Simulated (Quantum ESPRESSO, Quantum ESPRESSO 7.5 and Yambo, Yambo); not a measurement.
**Excitons of PbO (Massicot): kernels and approximations**

Aim: the absorption spectrum of PbO (Massicot) with electron-hole interaction, and what each part of the kernel does.

Main program and level: Quantum ESPRESSO 7.5 and Yambo 5.3.0; PBEsol and many-body steps on it, plane waves.

Most raw output is cut from this account.

**1. The structure**

The structure is orthorhombic, space group Pbcm (No. 57). Conventional cell: a = 5.893 Å, b = 5.490 Å, c = 4.753 Å, α = 90.00°, β = 90.00°, γ = 90.00°. Pb has 4 O at 2.22 to 2.48 Å nearest. Nearest to O lie 4 Pb at 2.22 to 2.48 Å. Farther neighbours and most contacts between anions are not listed.

The cell and positions come from the Crystallography Open Database and are kept as given unless a step says otherwise. Spin-orbit coupling is left out unless a step names it.

**2. Empty states on the mesh, 2×2×4 mesh, 282 bands**

This step: Quantum ESPRESSO 7.5; DFT, PBEsol, plane waves, norm-conserving pseudopotentials.

The sums over transitions need many empty states on a uniform mesh; this step solves for them.

Contents of pw.in:

```
&control
  calculation = 'nscf'
  prefix = 'x'
  outdir = 'o'
  pseudo_dir = 'pseudo'
/
&system
  ibrav = 0
  nat = 8
  ntyp = 2
  ecutwfc = 76.0
  nbnd = 282
  force_symmorphic = .true.
/
&electrons
  conv_thr = 1e-9
  electron_maxstep = 80
  diago_full_acc = .true.
  diago_thr_init = 5e-6
/
ATOMIC_SPECIES
  Pb 207.2 Pb.upf
  O 15.999 O.upf
CELL_PARAMETERS angstrom
  5.8931000000 0.0000000000 0.0000000000
  0.0000000000 5.4904000000 0.0000000000
  0.0000000000 0.0000000000 4.7528000000
ATOMIC_POSITIONS crystal
  Pb 0.2297000000 0.9884000000 0.2500000000
  Pb 0.7703000000 0.0116000000 0.7500000000
  Pb 0.2297000000 0.5116000000 0.7500000000
  Pb 0.7703000000 0.4884000000 0.2500000000
  O 0.8653000000 0.0917000000 0.2500000000
  O 0.1347000000 0.9083000000 0.7500000000
  O 0.8653000000 0.4083000000 0.7500000000
  O 0.1347000000 0.5917000000 0.2500000000
K_POINTS automatic
  2 2 4 0 0 0
```

The run is started by

```console
$ OMP_NUM_THREADS=1 mpirun -n 4 pw.x -nk 4 -in pw.in > pw.out
```

Wall time 2.3 min (4 MPI ranks of Arm Neoverse V1, shared host); peak memory 1.4 GiB.

This step gave:

- gap: 2.360 eV
- k of the valence top: -0.5, 0, 0
- k of the conduction bottom: -0.5, -0.5, 0.25
- least direct gap: 2.785 eV
- k points computed: 12
- lowest point of the top converged band, above the valence top: 66.2697 eV

On this mesh the gap is 2.360 eV.

The density comes from a self-consistent run that is not shown.

**3. Conversion and set-up**

This step: Yambo 5.3.0; conversion and set-up on PBEsol, plane waves, norm-conserving pseudopotentials.

The states are converted to the many-body program's format and the q mesh is built.

The run is started by

```console
$ (cd o/x.save; p2y > p2y.log; mv SAVE ../..); yambo > setup.log
```

Hardware: 1 MPI rank.

**4. Screening and self-energy, 2×2×4 mesh, 282 bands, screening to 149.7 eV**

Now the one-shot GW correction: screening in the RPA, then the self-energy of the levels asked for.

This step: G0W0 on PBEsol, plane waves, norm-conserving pseudopotentials.

Contents of gw1.in:

```
HF_and_locXC
gw0
dyson
ppa
em1d
rim_cut
RandQpts= 1000000
RandGvec= 1 RL
EXXRLvcs= 76 Ry
VXCRLvcs= 304 Ry
Chimod= "HARTREE"
% BndsRnXp
 1 | 282 |
%
NGsBlkXp= 11 Ry
% LongDrXp
 1 | 1 | 1 |
%
% GbndRnge
 1 | 282 |
%
DysSolver= "n"
ExtendOut
PPAPntXp= 27.21138 eV
% QPkrange
 7 | 7 | 55 | 58 |
 11 | 11 | 55 | 58 |
 1 | 1 | 55 | 58 |
%
```

The run is started by

```console
$ OMP_NUM_THREADS=2 mpirun -n 2 yambo -F gw1.in -J gw1 -C gw1 > gw1.log
```

This step gave:

```yaml
g0w0_gap_on_the_points_computed: 2.926 eV
starting_gap_on_the_mesh: 2.360 eV
k_of_the_valence_top: 0, 0, 0
k_of_the_conduction_bottom: -0.5, -0.5, 0.25
least_direct_g0w0_gap_on_the_computed_points: 3.372 eV
```

The gap on the mesh goes from 2.36 eV to 2.93 eV, a correction of +0.57 eV.

The gap opens by 0.567 eV; the next steps shift the empty bands rigidly by 0.587 eV, the correction at the start's least direct gap.

**5. Excitons**

Light makes an electron and a hole together. The Bethe-Salpeter equation adds their screened attraction and their exchange, in a window of bands around the gap.

This step: Bethe-Salpeter equation on PBEsol with a scissors shift, plane waves, norm-conserving pseudopotentials.

Contents of bse3.in:

```
optics
bss
bse
em1s
dipoles
rim_cut
RandQpts= 1000000
RandGvec= 1 RL
Chimod= "HARTREE"
BSKmod= "SEX"
BSEmod= "resonant"
BSSmod= "d"
BSENGexx= 30 Ry
BSENGBlk= 6 Ry
% BSEQptR
 1 | 1 |
%
% BSEBands
 45 | 64 |
%
% BEnRange
 0 | 8 | eV
%
% BDmRange
 0.1 | 0.1 | eV
%
BEnSteps= 161
% BLongDir
 1 | 0 | 0 |
%
% BndsRnXs
 1 | 161 |
%
NGsBlkXs= 6 Ry
% LongDrXs
 1 | 1 | 1 |
%
% KfnQP_E
 0.587 | 1.0 | 1.0 |
%
WRbsWF
```

The run is started by

```console
$ OMP_NUM_THREADS=2 mpirun -n 2 yambo -F bse3.in -J bse3 -C bse3 > bse3.log
```

Numbers from this step:

| Item | Value |
| --- | --- |
| transitions in the window | 1536 |
| direct gap of the transition levels | 3.372 eV |
| lowest state | 2.977 eV |
| first strong exciton (over a fiftieth of the strongest listed) | 2.977 eV |
| binding of the lowest state below the direct gap | 0.3954 eV |
| Coulomb term of one mesh cell | 0.4620 eV |

The binding is 0.86 times the screened Coulomb term of one mesh cell (0.46 eV), so it is not shown settled.

The lowest state lies at 2.977 eV, 0.395 eV under the direct gap.

Lines within 3 meV are set at the lowest of them, and the highest group, which the list may cut short, is left out. Exciton lines, with heights relative to the strongest:

| position (eV) | lines merged | strength, relative |
| --- | --- | --- |
| 2.977 | 4 | 17 |
| 2.988 | 1 | 34 |
| 2.993 | 4 | 75 |
| 3.180 | 1 | 0.2 |
| 3.183 | 2 | 0.4 |
| 3.189 | 1 | 0.0 |
| 3.195 | 1 | 0.7 |
| 3.202 | 1 | 0.1 |
| 3.208 | 1 | 0.1 |
| 3.225 | 3 | 100 |
| 3.232 | 2 | 4.2 |
| 3.246 | 1 | 0.0 |
| 3.251 | 1 | 1.4 |

The ε₂ has structure finer than the step of the table below, so its rows give means over 0.2 eV, whole bins alone (the curve runs from 0 to 8 eV). Peaks (eV: height): BSE 3.25: 13.3, 3.75: 21.4, 5.35: 8.56, 7.65: 5.56; no electron-hole interaction 3.60: 9.85, 4.25: 10.8, 5.30: 9.01, 6.10: 15.3, 6.50: 8.53, 7.00: 10.2.

Field along x; broadening 0.1 eV; transition window only. Limits: finite bands, cutoff and mesh; no spin-orbit coupling; coarse k mesh; exciton not shown settled in the k mesh. The ε₂ by photon energy; means over each step:

| photon energy (eV) | BSE | no electron-hole interaction |
| --- | --- | --- |
| 0.2 | 0.0671 | 0.0481 |
| 0.4 | 0.0749 | 0.0527 |
| 0.6 | 0.0843 | 0.0579 |
| 0.8 | 0.0957 | 0.0640 |
| 1.0 | 0.110 | 0.0713 |
| 1.2 | 0.128 | 0.0801 |
| 1.4 | 0.151 | 0.0908 |
| 1.6 | 0.182 | 0.104 |
| 1.8 | 0.226 | 0.121 |
| 2.0 | 0.291 | 0.143 |
| 2.2 | 0.394 | 0.174 |
| 2.4 | 0.582 | 0.218 |
| 2.6 | 1.02 | 0.286 |
| 2.8 | 2.73 | 0.409 |
| 3.0 | 7.68 | 0.686 |
| 3.2 | 10.8 | 1.75 |
| 3.4 | 7.63 | 4.69 |
| 3.6 | 10.9 | 8.03 |
| 3.8 | 18.7 | 3.68 |
| 4.0 | 8.66 | 4.75 |
| 4.2 | 6.99 | 9.39 |
| 4.4 | 5.16 | 8.76 |
| 4.6 | 4.30 | 8.13 |
| 4.8 | 6.47 | 7.12 |
| 5.0 | 5.70 | 6.20 |
| 5.2 | 5.51 | 8.17 |
| 5.4 | 7.82 | 8.61 |
| 5.6 | 6.48 | 7.62 |
| 5.8 | 5.81 | 8.44 |
| 6.0 | 4.34 | 11.4 |
| 6.2 | 4.39 | 9.86 |
| 6.4 | 4.67 | 7.21 |
| 6.6 | 5.92 | 7.28 |
| 6.8 | 4.67 | 6.94 |
| 7.0 | 3.00 | 9.70 |
| 7.2 | 2.67 | 5.94 |
| 7.4 | 3.48 | 3.76 |
| 7.6 | 5.00 | 3.43 |
| 7.8 | 3.35 | 3.85 |

**6. Triplet (no exchange term)**

bse4.in, as its differences from bse3.in of step 5:

```diff
@@ -12,3 +12,3 @@
 BSSmod= "d"
-BSENGexx= 30 Ry
+BSENGexx= 1 RL
 BSENGBlk= 6 Ry
@@ -21,3 +21,3 @@
 % BEnRange
- 0 | 8 | eV
+ 0 | 7 | eV
 %
@@ -26,3 +26,3 @@
 %
-BEnSteps= 161
+BEnSteps= 141
 % BLongDir
```

The run is started by

```console
$ OMP_NUM_THREADS=2 mpirun -n 2 yambo -F bse4.in -J bse4,bse3_W -C bse4 > bse4.log
```

The lowest triplet lies at 2.903 eV; without spin-orbit coupling triplets are dark, so no spectrum is read.

**7. Field along z**

Contents of bse5.in:

```
optics
bss
bse
em1s
dipoles
rim_cut
RandQpts= 1000000
RandGvec= 1 RL
Chimod= "HARTREE"
BSKmod= "SEX"
BSEmod= "resonant"
BSSmod= "h"
BSENGexx= 30 Ry
BSENGBlk= 6 Ry
% BSEQptR
 1 | 1 |
%
% BSEBands
 45 | 64 |
%
% BEnRange
 0 | 8 | eV
%
% BDmRange
 0.1 | 0.1 | eV
%
BEnSteps= 161
% BLongDir
 0 | 0 | 1 |
%
% BndsRnXs
 1 | 161 |
%
NGsBlkXs= 6 Ry
% LongDrXs
 1 | 1 | 1 |
%
% KfnQP_E
 0.587 | 1.0 | 1.0 |
%
BSHayTrs= -0.02
```

The run is started by

```console
$ OMP_NUM_THREADS=2 mpirun -n 2 yambo -F bse5.in -J bse5,bse3_W -C bse5 > bse5.log
```

This step gave:

| Quantity | Value |
| --- | --- |
| transitions in the window | 1536 |
| direct gap of the transition levels | 3.372 eV |

**8. Beyond Tamm-Dancoff**

Contents of bse6.in:

```
optics
bss
bse
em1s
dipoles
rim_cut
RandQpts= 1000000
RandGvec= 1 RL
Chimod= "HARTREE"
BSKmod= "SEX"
BSEmod= "coupling"
BSSmod= "d"
BSENGexx= 30 Ry
BSENGBlk= 6 Ry
% BSEQptR
 1 | 1 |
%
% BSEBands
 45 | 64 |
%
% BEnRange
 0 | 7 | eV
%
% BDmRange
 0.1 | 0.1 | eV
%
BEnSteps= 141
% BLongDir
 1 | 0 | 0 |
%
% BndsRnXs
 1 | 161 |
%
NGsBlkXs= 6 Ry
% LongDrXs
 1 | 1 | 1 |
%
% KfnQP_E
 0.587 | 1.0 | 1.0 |
%
WRbsWF
```

The run is started by

```console
$ OMP_NUM_THREADS=2 mpirun -n 2 yambo -F bse6.in -J bse6,bse3_W -C bse6 > bse6.log
```

Hardware: 2 MPI ranks.

Numbers from this step:

```
transitions in the window                                      : 1536
direct gap of the transition levels                            : 3.372 eV
lowest state                                                   : 2.973 eV
first strong exciton (over a fiftieth of the strongest listed) : 2.973 eV
binding of the lowest state below the direct gap               : 0.3995 eV
Coulomb term of one mesh cell                                  : 0.4620 eV
```

The binding is 0.86 times the screened Coulomb term of one mesh cell (0.46 eV), so it is not shown settled.

The lowest state lies at 2.973 eV, 0.399 eV under the direct gap.

**9. Finite momentum (q 2)**

Contents of bse7.in:

```
optics
bss
bse
em1s
dipoles
rim_cut
RandQpts= 1000000
RandGvec= 1 RL
Chimod= "HARTREE"
BSKmod= "SEX"
BSEmod= "resonant"
BSSmod= "d"
BSENGexx= 30 Ry
BSENGBlk= 6 Ry
% BSEQptR
 2 | 2 |
%
% BSEBands
 49 | 60 |
%
% BEnRange
 0 | 6 | eV
%
% BDmRange
 0.1 | 0.1 | eV
%
BEnSteps= 121
% BLongDir
 1 | 0 | 0 |
%
% BndsRnXs
 1 | 161 |
%
NGsBlkXs= 6 Ry
% LongDrXs
 1 | 1 | 1 |
%
% KfnQP_E
 0.587 | 1.0 | 1.0 |
%
WRbsWF
```

The run is started by

```console
$ OMP_NUM_THREADS=2 mpirun -n 2 yambo -F bse7.in -J bse7,bse3_W -C bse7 > bse7.log
```

This step gave:

| Quantity | Value |
| --- | --- |
| transitions in the window | 512 |
| lowest state | 3.043 eV |
| first strong exciton (over a fiftieth of the strongest listed) | 3.050 eV |

The lowest state lies at 3.043 eV.

**10. Finite momentum (q 3)**

bse8.in, as its differences from bse7.in of step 9:

```diff
@@ -15,3 +15,3 @@
 % BSEQptR
- 2 | 2 |
+ 3 | 3 |
 %
```

The run is started by

```console
$ OMP_NUM_THREADS=2 mpirun -n 2 yambo -F bse8.in -J bse8,bse3_W -C bse8 > bse8.log
```

This step gave:

| Property | Result |
| --- | --- |
| transitions in the window | 512 |
| lowest state | 2.979 eV |
| first strong exciton (over a fiftieth of the strongest listed) | 2.979 eV |

The lowest state lies at 2.979 eV.

**11. RPA with local fields (no direct term)**

Contents of bse9.in:

```
optics
bss
bse
em1s
dipoles
rim_cut
RandQpts= 1000000
RandGvec= 1 RL
Chimod= "HARTREE"
BSKmod= "HARTREE"
BSEmod= "resonant"
BSSmod= "h"
BSENGexx= 30 Ry
BSENGBlk= 6 Ry
% BSEQptR
 1 | 1 |
%
% BSEBands
 45 | 64 |
%
% BEnRange
 0 | 8 | eV
%
% BDmRange
 0.1 | 0.1 | eV
%
BEnSteps= 161
% BLongDir
 1 | 0 | 0 |
%
% BndsRnXs
 1 | 161 |
%
NGsBlkXs= 6 Ry
% LongDrXs
 1 | 1 | 1 |
%
% KfnQP_E
 0.587 | 1.0 | 1.0 |
%
BSHayTrs= -0.02
```

The run is started by

```console
$ OMP_NUM_THREADS=2 mpirun -n 2 yambo -F bse9.in -J bse9,bse3_W -C bse9 > bse9.log
```

Numbers from this step:

```yaml
transitions_in_the_window: 1536
direct_gap_of_the_transition_levels: 3.372 eV
```

**12. Bands beyond the database**

Contents of bse10.in:

```
optics
bss
bse
em1s
dipoles
rim_cut
RandQpts= 1000000
RandGvec= 1 RL
Chimod= "HARTREE"
BSKmod= "SEX"
BSEmod= "resonant"
BSSmod= "d"
BSENGexx= 30 Ry
BSENGBlk= 6 Ry
% BSEQptR
 1 | 1 |
%
% BSEBands
 56 | 302 |
%
% BEnRange
 0 | 6 | eV
%
% BDmRange
 0.1 | 0.1 | eV
%
BEnSteps= 121
% BLongDir
 1 | 0 | 0 |
%
% BndsRnXs
 1 | 161 |
%
NGsBlkXs= 6 Ry
% LongDrXs
 1 | 1 | 1 |
%
% KfnQP_E
 0.587 | 1.0 | 1.0 |
%
WRbsWF
```

The run is started by

```console
$ OMP_NUM_THREADS=2 mpirun -n 2 yambo -F bse10.in -J bse10,bse3_W -C bse10 > bse10.log
```

Hardware: 2 MPI ranks.

The run stopped with an error.

The program's words: [ERROR] STOP signal received while in[08.01.03] Loading Dipoles @q1 [ERROR] [DIP] Header not correct or missing while reading dipoles

The fault put into this input: bands beyond the database.

**13. Empty states on the mesh, 4×4×4 mesh, 113 bands**

This step: Quantum ESPRESSO 7.5; DFT, PBEsol, plane waves, norm-conserving pseudopotentials.

Edit pw.in of step 2 so:

```diff
@@ -11,3 +11,3 @@
   ecutwfc = 76.0
-  nbnd = 282
+  nbnd = 113
   force_symmorphic = .true.
@@ -37,2 +37,2 @@
 K_POINTS automatic
-  2 2 4 0 0 0
+  4 4 4 0 0 0
```

The run is started by

```console
$ OMP_NUM_THREADS=1 mpirun -n 4 pw.x -nk 4 -in pw.in > pw.out
```

The job ended after 97 s (4 MPI ranks; peak memory 0.76 GiB; 6.4 min of CPU time).

This step gave:

* gap: 2.360 eV
* k of the valence top: -0.5, 0, 0
* k of the conduction bottom: -0.5, -0.5, 0.25
* least direct gap: 2.650 eV
* k points computed: 36
* lowest point of the top converged band, above the valence top: 25.51 eV

On this mesh the gap is 2.360 eV.

**14. Conversion and set-up**

This step: Yambo 5.3.0; conversion and set-up on PBEsol, plane waves, norm-conserving pseudopotentials.

The run is started by

```console
$ (cd o/x.save; p2y > p2y.log; mv SAVE ../..); yambo > setup.log
```

**15. k mesh (4×4×4)**

This step: Bethe-Salpeter equation on PBEsol with a scissors shift, plane waves, norm-conserving pseudopotentials.

Contents of bse12.in:

```
optics
bss
bse
em1s
dipoles
rim_cut
RandQpts= 1000000
RandGvec= 1 RL
Chimod= "HARTREE"
BSKmod= "SEX"
BSEmod= "resonant"
BSSmod= "d"
BSENGexx= 30 Ry
BSENGBlk= 4 Ry
% BSEQptR
 1 | 1 |
%
% BSEBands
 45 | 64 |
%
% BEnRange
 0 | 7 | eV
%
% BDmRange
 0.1 | 0.1 | eV
%
BEnSteps= 141
% BLongDir
 1 | 0 | 0 |
%
% BndsRnXs
 1 | 113 |
%
NGsBlkXs= 4 Ry
% LongDrXs
 1 | 1 | 1 |
%
% KfnQP_E
 0.587 | 1.0 | 1.0 |
%
WRbsWF
```

The run is started by

```console
$ OMP_NUM_THREADS=2 mpirun -n 2 yambo -F bse12.in -J bse12 -C bse12 > bse12.log
```

This step gave:

- transitions in the window: 6144
- direct gap of the transition levels: 3.237 eV
- lowest state: 2.966 eV
- first strong exciton (over a fiftieth of the strongest listed): 3.062 eV
- binding of the lowest state below the direct gap: 0.2707 eV
- Coulomb term of one mesh cell: 0.2939 eV

The binding is 0.92 times the screened Coulomb term of one mesh cell (0.29 eV), so it is not shown settled.

The lowest state lies at 2.966 eV, 0.271 eV under the direct gap.

**16. The runs together**

| run | mesh | transitions | broadening (eV) | direct gap (eV) | lowest state (eV) | binding (eV) | mesh cell's term (eV) | tallest peak (eV) | height |
| --- | --- | --- | --- | --- | --- | --- | --- | --- | --- |
| excitons | 2×2×4 | 1536 | 0.1 | 3.372 | 2.977 | 0.395 | 0.462 | 3.75 | 21.4 |
| triplet (no exchange term) | 2×2×4 | 1536 | 0.1 | 3.372 | 2.903 | 0.469 | 0.462 | - | - |
| field along z | 2×2×4 | 1536 | 0.1 | 3.372 | - | - | - | 3.00 | 19.2 |
| beyond Tamm-Dancoff | 2×2×4 | 1536 | 0.1 | 3.372 | 2.973 | 0.399 | 0.462 | 3.75 | 20.2 |
| finite momentum (q 2) | 2×2×4 | 512 | 0.1 | - | 3.043 | - | - | 3.10 | 12.3 |
| finite momentum (q 3) | 2×2×4 | 512 | 0.1 | - | 2.979 | - | - | 5.40 | 2.41 |
| RPA with local fields (no direct term) | 2×2×4 | 1536 | 0.1 | 3.372 | - | - | - | 4.35 | 14.0 |
| k mesh (4×4×4) | 4×4×4 | 6144 | 0.1 | 3.237 | 2.966 | 0.271 | 0.294 | 3.35 | 18.8 |

**17. Summary of results**

* excitons: lowest state 2.977 eV (not settled in the k mesh)
* triplet (no exchange term): lowest state 2.903 eV (not settled in the k mesh)
* field along z: tallest peak 3.0 eV
* beyond Tamm-Dancoff: lowest state 2.973 eV (not settled in the k mesh)
* finite momentum (q 2): lowest state 3.043 eV (not settled in the k mesh)
* finite momentum (q 3): lowest state 2.979 eV (not settled in the k mesh)
* RPA with local fields (no direct term): tallest peak 4.3 eV
* k mesh (4×4×4): lowest state 2.966 eV (not settled in the k mesh)

What this shows: On the 2×2×4 mesh the lowest exciton lies at 2.977 eV, 0.395 eV below the direct gap; one cell of the mesh carries a screened Coulomb term of 0.46 eV by a cubic estimate, rough for this lattice, so this binding is not shown settled. Triplet (no exchange term), against «excitons (2×2×4)»: the lowest state moves by −0.074 eV (keys changed: BSENGexx, BEnSteps and BEnRange). Triplets are dark. Field along z, against «excitons (2×2×4)»: the tallest peak goes from 3.75 eV to 3.00 eV (keys changed: BSSmod, BLongDir and BSHayTrs). Beyond Tamm-Dancoff, against «excitons (2×2×4)»: the lowest state stays within 0.01 eV (keys changed: BSEmod, BEnSteps and BEnRange). Finite momentum (q 2), against «excitons (2×2×4)»: the lowest state moves by +0.066 eV (keys changed: BSEBands, BSEQptR, BEnSteps, BEnRange and the band window). Finite momentum (q 3), against «excitons (2×2×4)»: the lowest state stays within 0.01 eV (keys changed: BSEBands, BSEQptR, BEnSteps, BEnRange and the band window). RPA with local fields (no direct term), against «excitons (2×2×4)»: the tallest peak goes from 3.75 eV to 4.35 eV (keys changed: BSKmod, BSSmod and BSHayTrs). k mesh (4×4×4), against «excitons (2×2×4)»: the lowest state moves by −0.011 eV (keys changed: BndsRnXs, NGsBlkXs, BSENGBlk, BEnSteps, BEnRange and the mesh). A rigid shift treats all transitions alike. In the G0W0 table the openings from the upper filled bands to the empty bands at the same k run from +0.59 to +0.95 eV (median +0.69), where the shift is +0.59 eV, so peaks stand off by such differences. Lines within a few meV of each other can be one level split by numerical noise, or distinct levels. Screening is static and electronic alone, and only transitions inside the band window count. The 2×2×4 mesh is coarse for this cell, which bears on the long-range parts of exchange and screening. Where an edge is built on 6p states of lead, bismuth or thallium, scalar-relativistic gaps usually stand too wide, by a few tenths to over one eV. The many-body steps are scalar-relativistic: spin-orbit coupling is not in them.

[Paths, hosts, dates, memory and timing lines, banners, echoed tables and standing remarks are left out of the program output.]

[Logs are printed without paths, hosts, clocks, repeated set-up lines and the standing remarks that a program may print on its own settings, such as how far it seeks lower states.]

[Runs of the session that timed out or met a known fault of the program may be left out.]

[Hosts, paths, dates, database ids (printed as entryN), source tags and the programs' standing remarks are cut or masked in the printed files.]
